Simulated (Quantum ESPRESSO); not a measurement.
# Magnetic state of EuSnP from several starts, part 2 of 2

Wanted: the moments of EuSnP and the energy of each order that was tried.

Quantum ESPRESSO 7.5; PBE with U = 6 eV on Eu f (atomic projectors); plane waves with SSSP 1.3 efficiency PBE potentials, no spin-orbit coupling.

So far, absolute magnetization (μB): step 2 (run 1, typed as ferro ++) 14.3.

## Step 3: Start 2: antiferro +−

File pw.in:

```
&CONTROL
  calculation = 'scf'
  prefix = 'pwscf'
  outdir = './tmp'
  pseudo_dir = './pseudo'
  disk_io = 'nowf'
/
&SYSTEM
  ibrav = 0
  celldm(1) = 8
  nat = 6
  ntyp = 4
  ecutwfc = 60
  ecutrho = 480
  nbnd = 47
  occupations = 'smearing'
  smearing = 'fd'
  degauss = 0.00367493
  nspin = 2
  starting_magnetization(1) = 0.4118
  starting_magnetization(2) = -0.4118
  starting_magnetization(3) = 0
  starting_magnetization(4) = 0
/
&ELECTRONS
  conv_thr = 1.2d-08
  electron_maxstep = 150
  mixing_beta = 0.3
/
ATOMIC_SPECIES
Eu1   151.9640 Eu.paw.z_17.atompaw.wentzcovitch.v1.2.upf
Eu2   151.9640 Eu.paw.z_17.atompaw.wentzcovitch.v1.2.upf
Sn    118.7100 Sn_pbe_v1.uspp.F.UPF
P      30.9738 P.pbe-n-rrkjus_psl.1.0.0.UPF
CELL_PARAMETERS alat
   1.0106019098733    0.0000000000000    0.0000000000000
   0.0000000000000    1.0106019098733    0.0000000000000
   0.0000000000000    0.0000000000000    2.0697225379964
ATOMIC_POSITIONS crystal
Eu1     0.5000000000    0.0000000000    0.8306600000
Eu2     0.0000000000    0.5000000000    0.1693400000
Sn      0.5000000000    0.0000000000    0.4480800000
Sn      0.0000000000    0.5000000000    0.5519200000
P       0.5000000000    0.0000000000    0.1681000000
P       0.0000000000    0.5000000000    0.8319000000
K_POINTS automatic
8 8 4 0 0 0
HUBBARD {atomic}
U Eu1-4f 6.0000
U Eu2-4f 6.0000
```

Run with:

```sh
$ OMP_NUM_THREADS=1 mpirun -n 4 pw.x -nk 4 -in pw.in > pw.out
```

The log of the run:

```text
[banner, memory and clock lines left out]
Program PWSCF v.7.5 starts

     file Eu.paw.z_17.atompaw.wentzcovitch.v1.2.upf: wavefunction(s)  6S 0P 5D 0D 4F 0F renormalized
     file Eu.paw.z_17.atompaw.wentzcovitch.v1.2.upf: wavefunction(s)  6S 0P 5D 0D 4F 0F renormalized
     Message from routine setup:
     using ibrav=0 with symmetry is DISCOURAGED, use correct ibrav instead

     bravais-lattice index     =            0
     lattice parameter (alat)  =       8.0000  a.u.
     unit-cell volume          =    1082.2867 (a.u.)^3
     number of atoms/cell      =            6
     number of atomic types    =            4
     number of electrons       =        72.00
     number of Kohn-Sham states=           47
     kinetic-energy cutoff     =      60.0000  Ry
     charge density cutoff     =     480.0000  Ry
     scf convergence threshold =      1.2E-08
     mixing beta               =       0.3000
     number of iterations used =            8  plain     mixing
     Exchange-correlation= PBE
                           (   1   4   3   4   0   0   0)
     Hubbard projectors: atomic
     Hubbard parameters of DFT+U (Dudarev formulation) in eV:
     U(Eu1-4f) =  6.0000
     U(Eu2-4f) =  6.0000

     Internal variables: lda_plus_u =T, lda_plus_u_kind = 0

     Internal variables: orbital_resolved =F, hub_pot_fix =F, apply_U = F

     celldm(1)=   8.000000  celldm(2)=   0.000000  celldm(3)=   0.000000
     celldm(4)=   0.000000  celldm(5)=   0.000000  celldm(6)=   0.000000

     crystal axes: (cart. coord. in units of alat)
               a(1) = (   1.010602   0.000000   0.000000 )
               a(2) = (   0.000000   1.010602   0.000000 )
               a(3) = (   0.000000   0.000000   2.069723 )

     reciprocal axes: (cart. coord. in units 2 pi/alat)
               b(1) = (  0.989509  0.000000  0.000000 )
               b(2) = (  0.000000  0.989509  0.000000 )
               b(3) = (  0.000000  0.000000  0.483157 )

     PseudoPot. # 1 for Eu read from file:
     Eu.paw.z_17.atompaw.wentzcovitch.v1.2.upf
     Pseudo is Projector augmented-wave + core cor, Zval = 17.0

     PseudoPot. # 2 for Eu read from file:
     Eu.paw.z_17.atompaw.wentzcovitch.v1.2.upf
     Pseudo is Projector augmented-wave + core cor, Zval = 17.0

     PseudoPot. # 3 for Sn read from file:
     Sn_pbe_v1.uspp.F.UPF
     Pseudo is Ultrasoft + core correction, Zval = 14.0

     PseudoPot. # 4 for P  read from file:
     P.pbe-n-rrkjus_psl.1.0.0.UPF
     Pseudo is Ultrasoft + core correction, Zval =  5.0

     atomic species   valence    mass     pseudopotential
     Eu1              17.00   151.96400     Eu( 1.00)
     Eu2              17.00   151.96400     Eu( 1.00)
     Sn               14.00   118.71000     Sn( 1.00)
     P                 5.00    30.97380     P ( 1.00)

     Starting magnetic structure
     atomic species   magnetization
     Eu1             0.412
     Eu2            -0.412
     Sn              0.000
     P               0.000

      8 Sym. Ops. (no inversion) found ( 4 have fractional translation)

   Cartesian axes

     site n.     atom                  positions (alat units)
         1        Eu1    tau(   1) = (   0.5053010   0.0000000   1.7192357  )
         2        Eu2    tau(   2) = (   0.0000000   0.5053010   0.3504868  )
         3        Sn     tau(   3) = (   0.5053010   0.0000000   0.9274013  )
         4        Sn     tau(   4) = (   0.0000000   0.5053010   1.1423213  )
         5        P      tau(   5) = (   0.5053010   0.0000000   0.3479204  )
         6        P      tau(   6) = (   0.0000000   0.5053010   1.7218022  )

     number of k points=    45  Fermi-Dirac smearing, width (Ry)=  0.0037
                       cart. coord. in units 2pi/alat
        k(    1) = (   0.0000000   0.0000000   0.0000000), wk =   0.0039062
        k(    2) = (   0.0000000   0.0000000   0.1207891), wk =   0.0078125
        k(    3) = (   0.0000000   0.0000000  -0.2415783), wk =   0.0039062
        k(    4) = (   0.0000000   0.1236887   0.0000000), wk =   0.0156250
        k(    5) = (   0.0000000   0.1236887   0.1207891), wk =   0.0312500
        [... 40 further k-points ...]

     Dense  grid:   192335 G-vectors     FFT dimensions: (  60,  60, 120)

     Smooth grid:    67909 G-vectors     FFT dimensions: (  40,  40,  81)

     Generating pointlists ...
     new r_m :   0.2881 (alat units)  2.3047 (a.u.) for type    1
     new r_m :   0.2881 (alat units)  2.3047 (a.u.) for type    2
     new r_m :   0.2390 (alat units)  1.9123 (a.u.) for type    3
     new r_m :   0.2390 (alat units)  1.9123 (a.u.) for type    4

     Initial potential from superposition of free atoms

     starting charge      69.9901, renormalised to      72.0000

     STARTING HUBBARD OCCUPATIONS:

     =================== HUBBARD OCCUPATIONS ===================
     ------------------------ ATOM    1 ------------------------
     Tr[ns(  1)] (up, down, total) =   6.00000  0.00000  6.00000
     Atomic magnetic moment for atom   1 =   6.00000
     [... lines left out ...]
     ------------------------ ATOM    2 ------------------------
     Tr[ns(  2)] (up, down, total) =   0.00000  6.00000  6.00000
     Atomic magnetic moment for atom   2 =  -6.00000
     [... lines left out ...]
     Number of occupied Hubbard levels =   12.0000

     Atomic wfc used for Hubbard projectors are NOT orthogonalized

     Starting wfcs are   90 randomized atomic wfcs
     Checking if some PAW data can be deallocated...

     Self-consistent Calculation

     iteration #  1     ecut=    60.00 Ry     beta= 0.30
     Davidson diagonalization with overlap
     ethr =  1.00E-02,  avg # of iterations =  5.9

     =================== HUBBARD OCCUPATIONS ===================
     ------------------------ ATOM    1 ------------------------
     Tr[ns(  1)] (up, down, total) =   6.61099  0.01278  6.62377
     Atomic magnetic moment for atom   1 =   6.59821
     [... lines left out ...]
     ------------------------ ATOM    2 ------------------------
     Tr[ns(  2)] (up, down, total) =   0.01266  4.74300  4.75566
     Atomic magnetic moment for atom   2 =  -4.73034
     [... lines left out ...]
     Number of occupied Hubbard levels =   11.3794

     total energy              =   -1635.29577652 Ry
     estimated scf accuracy    <      10.92859213 Ry

     total magnetization       =     1.90 Bohr mag/cell
     absolute magnetization    =    12.07 Bohr mag/cell

     iteration #  2     ecut=    60.00 Ry     beta= 0.30
     Davidson diagonalization with overlap
     ethr =  1.00E-02,  avg # of iterations =  4.0

     total energy              =   -1632.37578797 Ry
     estimated scf accuracy    <      77.92879163 Ry

     total magnetization       =     5.23 Bohr mag/cell
     absolute magnetization    =     7.63 Bohr mag/cell

     [... further iterations left out ...]

     iteration # 18     ecut=    60.00 Ry     beta= 0.30
     Davidson diagonalization with overlap
     ethr =  4.67E-11,  avg # of iterations =  4.2

     total energy              =   -1639.93839359 Ry
     estimated scf accuracy    <       0.00000002 Ry

     total magnetization       =    -0.00 Bohr mag/cell
     absolute magnetization    =    14.16 Bohr mag/cell

     iteration # 19     ecut=    60.00 Ry     beta= 0.30
     Davidson diagonalization with overlap
     ethr =  3.21E-11,  avg # of iterations =  3.0

     Magnetic moment per site  (integrated on atomic sphere of radius R)
     atom   1 (R=0.288)  charge= 14.6531  magn=  6.8095
     atom   2 (R=0.288)  charge= 14.6531  magn= -6.8094
     atom   3 (R=0.239)  charge= 10.8497  magn= -0.0053
     atom   4 (R=0.239)  charge= 10.8497  magn=  0.0053
     atom   5 (R=0.239)  charge=  3.0716  magn=  0.0458
     atom   6 (R=0.239)  charge=  3.0716  magn= -0.0460

     End of self-consistent calculation

     =================== HUBBARD OCCUPATIONS ===================
     ------------------------ ATOM    1 ------------------------
     Tr[ns(  1)] (up, down, total) =   6.89753  0.01244  6.90996
     Atomic magnetic moment for atom   1 =   6.88509
     [... lines left out ...]
     ------------------------ ATOM    2 ------------------------
     Tr[ns(  2)] (up, down, total) =   0.01244  6.89751  6.90994
     Atomic magnetic moment for atom   2 =  -6.88507
     [... lines left out ...]
     Number of occupied Hubbard levels =   13.8199

     [... lines left out ...]
     the Fermi energy is     9.9242 ev

!    total energy              =   -1639.93839360 Ry
     estimated scf accuracy    <          3.3E-09 Ry
     smearing contrib. (-TS)   =      -0.00107033 Ry
     internal energy E=F+TS    =   -1639.93732327 Ry

     The total energy is F=E-TS. E is the sum of the following terms:
     one-electron contribution =    -299.84973126 Ry
     hartree contribution      =     201.04519808 Ry
     xc contribution           =    -146.81955214 Ry
     ewald contribution        =    -480.86657604 Ry
     Hubbard energy            =       0.04984828 Ry
     one-center paw contrib.   =    -913.49651020 Ry

     total magnetization       =    -0.00 Bohr mag/cell
     absolute magnetization    =    14.16 Bohr mag/cell

     convergence has been achieved in  19 iterations
```

It took 9.4 min on 4 MPI ranks of Arm Neoverse V1, shared host; peak memory 3.1 GiB; 37 min of CPU time.

Spin moment in the atom's sphere by atom:

```tsv
atom	spin moment in the atom's sphere (μB)
Eu1	6.81
Eu2	-6.81
Sn3	-0.01
Sn4	0.01
P5	0.05
P6	-0.05
```

This step gave:

```
smearing term TS       : 0.01456 eV
magnetization          : 0 μB
absolute magnetization : 14.16 μB
final state            : antiferromagnetic
```

## Step 4: Run 3, typed as no spin polarisation

File pw.in:

```
&CONTROL
  calculation = 'scf'
  prefix = 'pwscf'
  outdir = './tmp'
  pseudo_dir = './pseudo'
  disk_io = 'nowf'
/
&SYSTEM
  ibrav = 0
  celldm(1) = 8
  nat = 6
  ntyp = 3
  ecutwfc = 60
  ecutrho = 480
  nbnd = 47
  occupations = 'smearing'
  smearing = 'fd'
  degauss = 0.00367493
/
&ELECTRONS
  conv_thr = 1.2d-08
  electron_maxstep = 150
  mixing_beta = 0.3
/
ATOMIC_SPECIES
Eu    151.9640 Eu.paw.z_17.atompaw.wentzcovitch.v1.2.upf
Sn    118.7100 Sn_pbe_v1.uspp.F.UPF
P      30.9738 P.pbe-n-rrkjus_psl.1.0.0.UPF
CELL_PARAMETERS alat
   1.0106019098733    0.0000000000000    0.0000000000000
   0.0000000000000    1.0106019098733    0.0000000000000
   0.0000000000000    0.0000000000000    2.0697225379964
ATOMIC_POSITIONS crystal
Eu      0.5000000000    0.0000000000    0.8306600000
Eu      0.0000000000    0.5000000000    0.1693400000
Sn      0.5000000000    0.0000000000    0.4480800000
Sn      0.0000000000    0.5000000000    0.5519200000
P       0.5000000000    0.0000000000    0.1681000000
P       0.0000000000    0.5000000000    0.8319000000
K_POINTS automatic
8 8 4 0 0 0
HUBBARD {atomic}
U Eu-4f 6.0000
```

The log of the run:

```text
     [... lines left out ...]
Program PWSCF v.7.5 starts
     [... lines left out ...]
     number of atoms/cell      =            6
     [... lines left out ...]
     number of electrons       =        72.00
     number of Kohn-Sham states=           47
     kinetic-energy cutoff     =      60.0000  Ry
     charge density cutoff     =     480.0000  Ry
     scf convergence threshold =      1.2E-08
     [... lines left out ...]
     16 Sym. Ops., with inversion, found ( 8 have fractional translation)
     [... lines left out ...]
     number of k points=    45  Fermi-Dirac smearing, width (Ry)=  0.0037
     [... lines left out ...]
     iteration # 34     ecut=    60.00 Ry     beta= 0.30
     [... lines left out ...]
     Tr[ns(  1)] =   6.51978
     [... lines left out ...]
     Tr[ns(  2)] =   6.51978
     [... lines left out ...]
     the Fermi energy is    10.5347 ev
!    total energy              =   -1638.29506653 Ry
     estimated scf accuracy    <          2.3E-09 Ry
     smearing contrib. (-TS)   =      -0.02586273 Ry
     [... lines left out ...]
     convergence has been achieved in  34 iterations
```

The job ended after 7.8 min (4 MPI ranks; peak memory 2.6 GiB; 31 min of CPU time).

This step gave:

```
smearing term TS : 0.3519 eV
final state      : non-magnetic (no spin polarisation)
```

## Step 5: The states side by side

An order is kept where moments of 0.15 μB or more survive with the typed signs; meshes match where a doubled cell samples the same k points as the first cell.

Orders:

```tsv
start	final state	typed order kept	energy over the lowest (meV a seeded atom)	largest site moment (μB)	net moment (μB a cell of the first run)	mesh matched	CPU time (s)
ferro ++	ferromagnetic	yes	0	6.811	13.84	yes	1988
antiferro +-	antiferromagnetic	yes	5.468	6.809	0	yes	2249
no spin polarisation	non-magnetic	-	11185	0	0	yes	1860
```

## Step 6: Occupations of the corrected shells in the lowest state

Occupations of the Hubbard shells:

```tsv
block	type	shell	spin	electrons	occupation numbers
1	Eu	4f	up	6.896	0.974 0.974 0.985 0.990 0.990 0.990 0.993
1	Eu	4f	down	0.0126	0.000 0.001 0.001 0.001 0.002 0.003 0.003
2	Eu	4f	up	6.896	0.974 0.974 0.985 0.990 0.990 0.990 0.993
2	Eu	4f	down	0.0126	0.000 0.001 0.001 0.001 0.002 0.003 0.003
```

## Step 7: Results

```
lowest state found                       : ferromagnetic (from ferro ++)
largest site moment                      : 6.81 μB
next state with moments                  : antiferromagnetic, 5.47 meV a seeded atom higher
state without moments (under the same U) : 11185 meV a seeded atom higher
```

Under a U the spinless run pays the Hubbard penalty of a partly filled shell, so its energy overstates what forming the moments gains. This is the lowest of 3 collinear or spinless starts, no proof of the ground state. The 4f shell is half filled, so the spin-only picture is fair. In another run degenerate orbitals of a corrected shell are partly filled, so under the U its energy may be too high.

[Logs and program files are shortened in this print: banners, set-up blocks, solver, clock and traceback lines can be left out without a mark of their own.]

[Logs are printed without paths, hosts, clocks, repeated set-up lines and the standing remarks that a program may print on its own settings, such as how far it seeks lower states.]

[Hosts, paths, dates, database ids (printed as entryN), source tags and the programs' standing remarks are cut or masked in the printed files.]

[Where a cell is said to come from a database of computed structures, the database is the Materials Project.]
